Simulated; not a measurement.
# Direct or indirect: Cs2CdCl4 (I4/mmm)

Space group I4/mmm (No. 139). a = 5.260 Å, b = 5.260 Å, c = 16.880 Å, α = 90.00°, β = 90.00°, γ = 90.00°
| atom | site | symmetry | x | y | z |
| --- | --- | --- | --- | --- | --- |
| Cs | 4e | 4mm | 0.5000 | 0.5000 | 0.1430 |
| Cd | 2a | 4/mmm | 0.0000 | 0.0000 | 0.0000 |
| Cl | 4c | mmm. | 0.5000 | 0.0000 | 0.0000 |
| Cl | 4e | 4mm | 0.5000 | 0.5000 | 0.3510 |

Method: PBEsol, independent particles, without spin-orbit coupling, line width 0.1 eV (Gaussian). The band structure gives a fundamental gap of 3.26 eV. The spectrum of vertical transitions near the edge:

| E (eV) | Im ε, E ∥ xy | Im ε, E ∥ z |
| --- | --- | --- |
| 2.76 | 0.00 | 0.00 |
| 2.88 | 0.00 | 0.00 |
| 3.00 | 0.00 | 0.00 |
| 3.12 | 0.00 | 0.00 |
| 3.24 | 0.00 | 0.00 |
| 3.36 | 0.00 | 0.00 |
| 3.48 | 0.00 | 0.00 |
| 3.60 | 0.00 | 0.00 |
| 3.72 | 0.01 | 0.00 |
| 3.84 | 0.12 | 0.06 |
| 3.96 | 0.40 | 0.36 |
| 4.08 | 0.71 | 0.62 |
| 4.20 | 1.00 | 0.75 |
| 4.32 | 1.18 | 0.86 |
| 4.44 | 1.32 | 0.88 |
| 4.56 | 1.39 | 0.87 |
| 4.68 | 1.39 | 0.83 |
| 4.80 | 1.34 | 0.76 |
| 4.92 | 1.28 | 0.72 |
| 5.04 | 1.22 | 0.68 |

(1) Is the gap direct or indirect, and about where do vertical transitions set in?

Answers

(1) Indirect, by the band path, whose least direct gap is 3.85 eV. The curves fit this: they stay near zero above 3.26 eV and rise only from about 3.9 eV, though a forbidden direct transition would look alike. Lines are broadened by 0.1 eV, which spreads the edge, and phonons, which would give weak absorption from the fundamental gap up, are left out.

What the underlying runs cost (PBEsol, Cs2CdCl4, 7 atoms, k-mesh 7×7×7, cutoff 420 eV), all on 4 threads of Intel Xeon at 2.50GHz (Skylake/Cascade Lake), shared host:

| run | dense mesh | wall time |
| --- | --- | --- |
| SCF and bands | – | 25 s |
| SCF and optical response | 6×6×6 | 2.7 min |
